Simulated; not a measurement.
# Where Se_F puts its levels in the gap of InF3 (R-3c)

Aim: at which Fermi levels does Se_F in InF3 (R-3c) change its charge? The model is a cell of 64 host atoms with 1 F taken out and 1 Se put in.

Calculated with an electronic-structure code; place-levels on PBEsol runs: charge-transition levels and formation energies with image-charge correction and potential alignment at the atomic sites.

## (1) Set-up

The cell holds 64 atoms: 16 In, 47 F and 1 Se. Cell: a = 11.500 Å, b = 11.500 Å, c = 11.500 Å, α = 55.9°, β = 55.9°, γ = 55.9°. It derives from InF3 (space group R-3c). Nearest the centre at fractional (0.313, 0.437, 0.625): Se16 at 0.00 Å, In57 at 2.08 Å, In10 at 2.08 Å, F12 at 2.93 Å, F36 at 2.93 Å, F11 at 2.93 Å, F19 at 2.93 Å, F30 at 2.95 Å.

The host's dielectric constants go in as inputs: (2.34, 2.34, 2.39) for the electrons alone, (6.02, 6.02, 6.89) with the ions, from a response run on this crystal (DFPT, PBEsol) at that run's own cell.

The cell's shortest repeat is 10.8 Å.

## (2) What was run first

A transition level is the Fermi level at which two charge states cost the same, so each charge needs its own total energy, at its own relaxed structure.

Each atom starts 0.05 Å or so off its site in a random direction: a symmetric start keeps its symmetry, and would miss off-centre moves and Jahn–Teller distortions. Forces are taken at one point at (¼, ¼, ¼). The cell holds 1 electron more than the neutral one, with a uniform background that keeps it neutral on the whole.

The sampling was tested on the host first: at the k-points planned (1x1x1 shifted 0.25 0.25 0.25) its energy lies 0.001 eV an atom from the dense-mesh value, under the bound of 0.02 eV set for this test; that bounds the host's error, not the defect's.

One state's input; the others differ in charge, spin, start and seed, and in occupations where the table says so.

Input file qm1.relax/input.yaml:

```yaml
crystal:
  lattice:
    - [5.39353936, 3.1139614, 9.66800456]
    - [-5.39353936, 3.1139614, 9.66800456]
    - [0.0, -6.2279228, 9.66800456]
  atoms:
    - { symbol: In, position: [0.0, 0.0, 0.0] }
    - { symbol: In, position: [0.25, 0.25, 0.25] }
[... 7 atom lines left out ...]
    - { symbol: In, position: [0.25, 0.25, 0.75] }
    - { symbol: F, position: [0.43667034, 0.125, 0.81332966] }
    - { symbol: F, position: [0.125, 0.31332966, 0.93667034] }
[... 1 atom line left out ...]
    - { symbol: F, position: [0.375, 0.18667034, 0.56332966] }
    - { symbol: F, position: [0.06332966, 0.375, 0.68667034] }
    - { symbol: Se, position: [0.31332966, 0.43667034, 0.625] }
    - { symbol: In, position: [0.0, 0.5, 0.0] }
    - { symbol: In, position: [0.25, 0.75, 0.25] }
    - { symbol: F, position: [0.43667034, 0.625, 0.31332966] }
    - { symbol: F, position: [0.125, 0.81332966, 0.43667034] }
    - { symbol: F, position: [0.18667034, 0.56332966, 0.375] }
[... 3 atom lines left out ...]
    - { symbol: In, position: [0.0, 0.5, 0.5] }
    - { symbol: In, position: [0.25, 0.75, 0.75] }
[... 2 atom lines left out ...]
    - { symbol: F, position: [0.18667034, 0.56332966, 0.875] }
    - { symbol: F, position: [0.375, 0.68667034, 0.56332966] }
[... 5 atom lines left out ...]
    - { symbol: F, position: [0.625, 0.31332966, 0.43667034] }
[... 10 atom lines left out ...]
    - { symbol: F, position: [0.56332966, 0.375, 0.68667034] }
[... 5 atom lines left out ...]
    - { symbol: F, position: [0.68667034, 0.56332966, 0.375] }
[... 3 atom lines left out ...]
    - { symbol: In, position: [0.5, 0.5, 0.5] }
[... 1 atom line left out ...]
    - { symbol: F, position: [0.93667034, 0.625, 0.81332966] }
[... 4 atom lines left out ...]
    - { symbol: F, position: [0.81332966, 0.93667034, 0.625] }
  host:
    repeats: [2, 2, 2]
    atoms:
      - { symbol: In, position: [0.0, 0.0, 0.0] }
      - { symbol: In, position: [0.5, 0.5, 0.5] }
      # ... 6 more atoms of the perfect host
total_charge: -1
basis:
  ecutwfc: 420
  xc_grid: 2
hamiltonian:
  xc: pbesol
kpoints:
  mp_grid: { grid: [1, 1, 1], shift: [0.25, 0.25, 0.25] }
scf:
  occupations: { method: fixed }
  max_iter: 60
output:
  forces: true
  charged_corrections:
    epsilon: [2.34, 2.34, 2.39]
    static_epsilon: [6.02, 6.02, 6.89]
    defect_position: [0.31333, 0.43667, 0.625]
relax:
  f_tol: 0.02
  max_steps: 80
  random_displacement: { amplitude: 0.05, seed: 9400 }
checkpoint:
  write: "../qm1.relax.run"
  compress: false
  write_wavefunctions: true
  write_every: 100000
```

Command:

```bash
dft run input.yaml --threads 4 --pin off --max-ram 7536MiB --backend cpu --events-out ev --progress --plain --runs-dir out
```

Defect states can disperse in a cell of this size, so the energy is taken again at a 2×2×2 shifted mesh, on the relaxed structure.

The run of this state that the levels use, under PBEsol:

Input file qm1.point/input.yaml:

```yaml
crystal:
  checkpoint: "../qm1.relax.run"
  host: checkpoint
total_charge: -1
basis:
  ecutwfc: 420
  xc_grid: 2
hamiltonian:
  xc: pbesol
kpoints:
  mp_grid: { grid: [2, 2, 2], shift: [0.5, 0.5, 0.5] }
scf:
  occupations: { method: fermi_dirac, width: 0.01 }
  max_iter: 60
output:
  forces: true
  eigenvalues: true
  charged_corrections:
    epsilon: [2.34, 2.34, 2.39]
    static_epsilon: [6.02, 6.02, 6.89]
    defect_position: [0.31333, 0.43667, 0.625]
  eigenstates: { localisation: true }
  populations: true
  band_densities: [{ bands: [v1, v1] }, { bands: [c1, c1] }]
  write_density: true
  write_potential: true
  volumetric_format: npy
checkpoint:
  read: "../qm1.relax.run"
  write: "../qm1.point.run"
  compress: false
  write_wavefunctions: false
  write_every: 100000
```

Relaxations under PBEsol at one point at (¼, ¼, ¼); times on 4 threads of Arm Neoverse V1, shared host:

```tsv
charge	moment (μB)	occupations	outcome	steps	largest displacement against the far atoms (Å)	time
−1	0	fixed	converged	8	0.92	2.2 min
0	1	fixed	converged	8	0.87	4.4 min
```

Single points under PBEsol at a 2×2×2 shifted mesh; times on 4 threads of Arm Neoverse V1, shared host:

```tsv
charge	moment (μB)	occupations	outcome	time
−1	0	fermi-dirac	converged	2.5 min
0	1	fermi-dirac	converged	4 min
```

Distances (Å) from Se16 to the nearest atoms after relaxation with PBEsol:

```tsv
charge	moment (μB)	1.	2.	3.	4.	5.	6.
−1	0	In 2.49	In 2.49	F 2.92	F 2.92	F 3.13	F 3.13
0	1	In 2.56	In 2.56	F 2.83	F 2.83	F 2.93	F 2.93
```

## (3) Placing the levels, PBEsol

A charged cell interacts with its images and the background, and its potential has another zero than the host's. place-levels removes the first by a point-charge model, screened by the static dielectric constant since the ions have relaxed around the charge, and the second by comparing potentials at atoms far from the defect.

The host is a run of the defect-free crystal in the same cutoffs, grids and k-points, so that basis and sampling errors cancel in part in the differences. The host is run in a cell of 8 atoms on a matching mesh. Its band edges are searched through the zone by a band path, so the gap is smaller than, or equal to, that on the mesh. Chemical potentials are energies per atom of F (F2 molecule) and Se (trigonal (grey) selenium), run with the same functional and cutoff.

Input file levels.point.yaml:

```yaml
host:
  run: host.point.run
states: [qm1.point.run, q0_M1.point.run]
geometry_from:
  qm1.point.run: qm1.relax.run
  q0_M1.point.run: q0_M1.relax.run
  host.point.run: host.relax.run
chemical_potentials:
  F:
    energy: -797.642924
    dataset: <sha256 of the dataset>
  Se:
    energy: -5424.207155
    dataset: <sha256 of the dataset>
epsilon: [2.34, 2.34, 2.39]
static_epsilon: [6.02, 6.02, 6.89]
vertical:
  - { from: qm1.point.run, to: qm1.point_neutral.run }
```

Command:

```bash
dft place-levels levels.point.yaml -- --threads 4 --pin off --max-ram 7536MiB
```

Numbers of over 12 decimals in the logs are rounded to 6 here.

The program printed:

```text
[... repeated set-up lines and file paths are left out, and long positions are rounded to six places ...]
(0/-1) 3.441 eV above the valence edge, 0.733 eV under the conduction edge
formation energy of charge 0: +4.602 eV with the Fermi level at the valence edge
formation energy of charge -1: +8.043 eV with the Fermi level at the valence edge
vertical -1 to 0: no energy, since no alignment is typed
  the change from vertical[0].from (qm1.point.run) to vertical[0].to (qm1.point_neutral.run): by its potential at epsilon [2.34, 2.34, 2.39] it stands at 0.247 0.504 0.625, with an rms radius of about 1.9 Å (1.0 1.0 1.3 Å across the planes of the cell's [...]
  edges by pbesol, gap 4.173 eV; the host is sampled to repeats of 21.57 Å
  the defect's cells are sampled to repeats of 21.57 Å, like sampling
  charge 0: +0.000 eV for its dipole among its images, +0.000 omitted
  charge -1: -131470.8355 eV with its correction of -0.015 eV, at epsilon [6.02, 6.02, 6.89], aligned at sites: +0.3478 eV, mean over 25 atomic sites at or beyond 5.39 Å from the defect at [0.3133, 0.4367, 0.6250], with +0.000000 for the charge's moments and [...]
  of states[1] (q0_M1.point.run): its displacements don't fall off away from the defect: farther atoms stand 0.049 Å off the host's places. [...]
  of states[0] (qm1.point.run): its displacements don't fall off away from the defect: farther atoms stand 0.062 Å off the host's places. [...]
  of vertical[0].from (qm1.point.run): its displacements don't fall off away from the defect: farther atoms stand 0.062 Å off the host's places. [...]
  of vertical[0].to (qm1.point_neutral.run): its displacements don't fall off away from the defect: farther atoms stand 0.062 Å off the host's places. [...]
```

Run time: 0.22 s. Hardware: 4 threads of Arm Neoverse V1, shared host.

Under PBEsol the gap is 4.17 eV, (0/−1) 3.44 eV.

Levels between the charges placed, in eV above the valence top:

```tsv
	gap (eV)	(0/−1)
PBEsol	4.17	3.44
```

Corrections by state:

```tsv
charge	moment (μB)	image terms and alignment (eV)	band filling (eV)	ε used	over the lowest of its charge, as the program ranks them, band filling apart (eV)
0	1.0	0.000	-	-	0.000
−1	0.0	-0.015	-	principal values (6.02, 6.02, 6.89)	0.000
```

The charged structures listed were also run neutral, and place-levels reads from each pair, by the potential or the spins, how wide the charge is by which they differ; that can be the carrier of either run.

```tsv
charge	rms radius (Å)	spread where it is widest against the cell (Å)	wide from (Å)	reading
−1	1.9	1.34	1.54	narrow
```

The neutral runs of these pairs need not share the spin of the lowest neutral state, and very wide values only mean spread over the cell.

From the program's caveats on the states, each cut to its opening words:

- charge 0 (1 μB): its displacements don't fall off away from the defect: farther atoms stand 0.049 Å off the host's places
- charge −1: its displacements don't fall off away from the defect: farther atoms stand 0.062 Å off the host's places

The host's formation energy from the elements is -2.497 eV per atom; it sets how far the chemical potentials can move.

Limit set by the element alone; other compounds of these elements are not counted. Chemical potentials from the elements' reference states: F 0.00 eV, In -9.99 eV, Se 0.00 eV. Formation energies (F-rich), with the Fermi level at the valence top and at the conduction bottom (gap 4.17 eV):

```tsv
charge	at valence top (eV)	at conduction bottom (eV)	correction included (eV)
0	4.60	4.60	0.00
−1	8.04	3.87	-0.01
```

(Fermi level (eV), lowest formation energy (eV)): (0.00, 4.60), (0.38, 4.60), (0.76, 4.60), (1.14, 4.60), (1.52, 4.60), (1.90, 4.60), (2.28, 4.60), (2.66, 4.60), (3.04, 4.60), (3.42, 4.60), (3.79, 4.25), (4.17, 3.87)

Limit set by the element alone; other compounds of these elements are not counted. Chemical potentials from the elements' reference states: In 0.00 eV, F -3.33 eV, Se 0.00 eV. Formation energies (In-rich), with the Fermi level at the valence top and at the conduction bottom (gap 4.17 eV):

```tsv
charge	at valence top (eV)	at conduction bottom (eV)	correction included (eV)
0	1.27	1.27	0.00
−1	4.71	0.54	-0.01
```

(Fermi level (eV), lowest formation energy (eV)): (0.00, 1.27), (0.38, 1.27), (0.76, 1.27), (1.14, 1.27), (1.52, 1.27), (1.90, 1.27), (2.28, 1.27), (2.66, 1.27), (3.04, 1.27), (3.42, 1.27), (3.79, 0.92), (4.17, 0.54)

## (4) Effect of the sampling

The relaxations' own energies give the levels at their sampling, for comparison.

Input file levels.relax_mesh.yaml:

```yaml
host:
  run: host.relax.run
states: [qm1.relax.run, q0_M1.relax.run]
chemical_potentials:
  F:
    energy: -797.642924
    dataset: <sha256 of the dataset>
  Se:
    energy: -5424.207155
    dataset: <sha256 of the dataset>
```

Command:

```bash
dft place-levels levels.relax_mesh.yaml -- --threads 4 --pin off --max-ram 7536MiB
```

The program printed:

```text
(0/-1) 3.447 eV above the valence edge, 0.726 eV under the conduction edge
formation energy of charge 0: +4.620 eV with the Fermi level at the valence edge
formation energy of charge -1: +8.066 eV with the Fermi level at the valence edge
  edges by pbesol, gap 4.172 eV; the host is sampled to repeats of 10.79 Å
[... the lines on each state left out ...]
```

Run time: 0.09 s. Hardware: 4 threads.

Levels between neighbouring charges, in eV above the valence top:

```tsv
	gap (eV)	(0/−1)
one point at (¼, ¼, ¼)	4.17	3.45
a 2×2×2 shifted mesh	4.17	3.44
```

Going from one point at (¼, ¼, ¼) to a 2×2×2 shifted mesh moves the levels that carry no band-filling term by up to 0.01 eV and formation energies against the elements by up to 0.02 eV.

## (5) Placing the levels, r2SCAN

r2SCAN on the same structure is run to see how far the result rests on the functional, though not on the errors that semilocal functionals share; the sampling changes too, to one point at (¼, ¼, ¼), so differences hold both changes.

Input file qm1.r2scan/input.yaml:

```yaml
crystal:
  checkpoint: "../qm1.relax.run"
  host: checkpoint
total_charge: -1
basis:
  ecutwfc: 500
  xc_grid: 2
hamiltonian:
  xc: r2scan
kpoints:
  mp_grid: { grid: [1, 1, 1], shift: [0.25, 0.25, 0.25] }
scf:
  occupations: { method: fermi_dirac, width: 0.01 }
  max_iter: 60
output:
  forces: true
  eigenvalues: true
  charged_corrections:
    epsilon: [2.34, 2.34, 2.39]
    static_epsilon: [6.02, 6.02, 6.89]
    defect_position: [0.31333, 0.43667, 0.625]
checkpoint:
  write: "../qm1.r2scan.run"
  compress: false
  write_wavefunctions: false
  write_every: 100000
```

Elapsed: 45 s, on 4 threads; peak memory 2.8 GiB; 2.8 min of CPU time.

Input file levels.r2scan.yaml:

```yaml
host:
  run: host.r2scan.run
states: [qm1.r2scan.run, q0_M1.r2scan.run]
geometry_from:
  qm1.r2scan.run: qm1.relax.run
  q0_M1.r2scan.run: q0_M1.relax.run
  host.r2scan.run: host.relax.run
chemical_potentials:
  F:
    energy: -806.855705
    dataset: <sha256 of the dataset>
  Se:
    energy: -5478.126621
    dataset: <sha256 of the dataset>
```

Command:

```bash
dft place-levels levels.r2scan.yaml -- --threads 4 --pin off --max-ram 7536MiB
```

The program printed:

```text
(0/-1) 3.979 eV above the valence edge, 1.117 eV under the conduction edge
formation energy of charge 0: +4.822 eV with the Fermi level at the valence edge
formation energy of charge -1: +8.801 eV with the Fermi level at the valence edge
  edges by r2scan, gap 5.096 eV; the host is sampled to repeats of 10.79 Å
[... the lines on each state left out ...]
```

Wall time 0.15 s (4 threads).

Under r2SCAN the gap is 5.10 eV, (0/−1) 3.98 eV.

## (6) Cost and result

Levels between neighbouring charges, in eV above each run's own valence top:

```tsv
	gap (eV)	(0/−1)	CPU time a state at this stage (restarts are quicker than cold starts)
PBEsol, 2×2×2 shifted mesh	4.17	3.44	12 min
r2SCAN on PBEsol structures, (¼, ¼, ¼)	5.10	3.98	5.6 min
```

## (7) Results

| Property | Result |
| --- | --- |
| gap of the host | 4.17 eV (PBEsol) |
| level (0/minus 1) | 3.44 eV above the valence top |
| lowest of the charges placed, just above the valence top (0.02 eV) | 0 |
| lowest of the charges placed, just below the conduction bottom (0.02 eV) | −1 |
| lowest formation energy at mid-gap of the charges run, F-rich | 4.60 eV |
| lowest formation energy at mid-gap of the charges run, In-rich | 1.27 eV |

In words: Of the charges placed (−1 and 0), the lowest changes at 3.44 eV (0/−1) above the valence top, in a gap of 4.17 eV. Charges above 0 and below −1 were not placed, so these runs say nothing of levels that involve them. States placed: 0 at 1 μB; −1 at 0 μB. Other spin states or structures, where not listed, weren't placed. At charge −1 and 0 the atom put in ends up to 0.9 Å from its starting place, so the name tells the start alone and the levels can join different sites. Se is taken at its element; compounds, which aren't counted here, bound the chemical potentials and would shift these formation energies. Going from one point at (¼, ¼, ¼) to a 2×2×2 shifted mesh moves the levels that carry no band-filling term by up to 0.01 eV and formation energies against the elements by up to 0.02 eV. Keep in mind: PBEsol makes the gap too small and tends to spread out bound carriers; where a gas molecule sets a chemical potential or the host's formation energy, its binding is uncorrected; spin–orbit coupling, which can matter with heavy atoms, is left out.

[Logs are printed without paths, hosts, clocks, repeated set-up lines and the standing remarks that a program may print on its own settings, such as how far it seeks lower states.]

[Hosts, paths, dates, database ids (printed as entryN), source tags and the programs' standing remarks are cut or masked in the printed files.]

[Where a table of states has a column of steps, it counts the stored structures, which are thinned; the runs took as many ionic steps or more.]

[A defect's name tells the site on which it was built; relaxed atoms can leave that site.]

[For some hosts the program warned that the k-mesh of the response run may be too coarse for force constants and the static dielectric constant; such warnings are not shown here.]
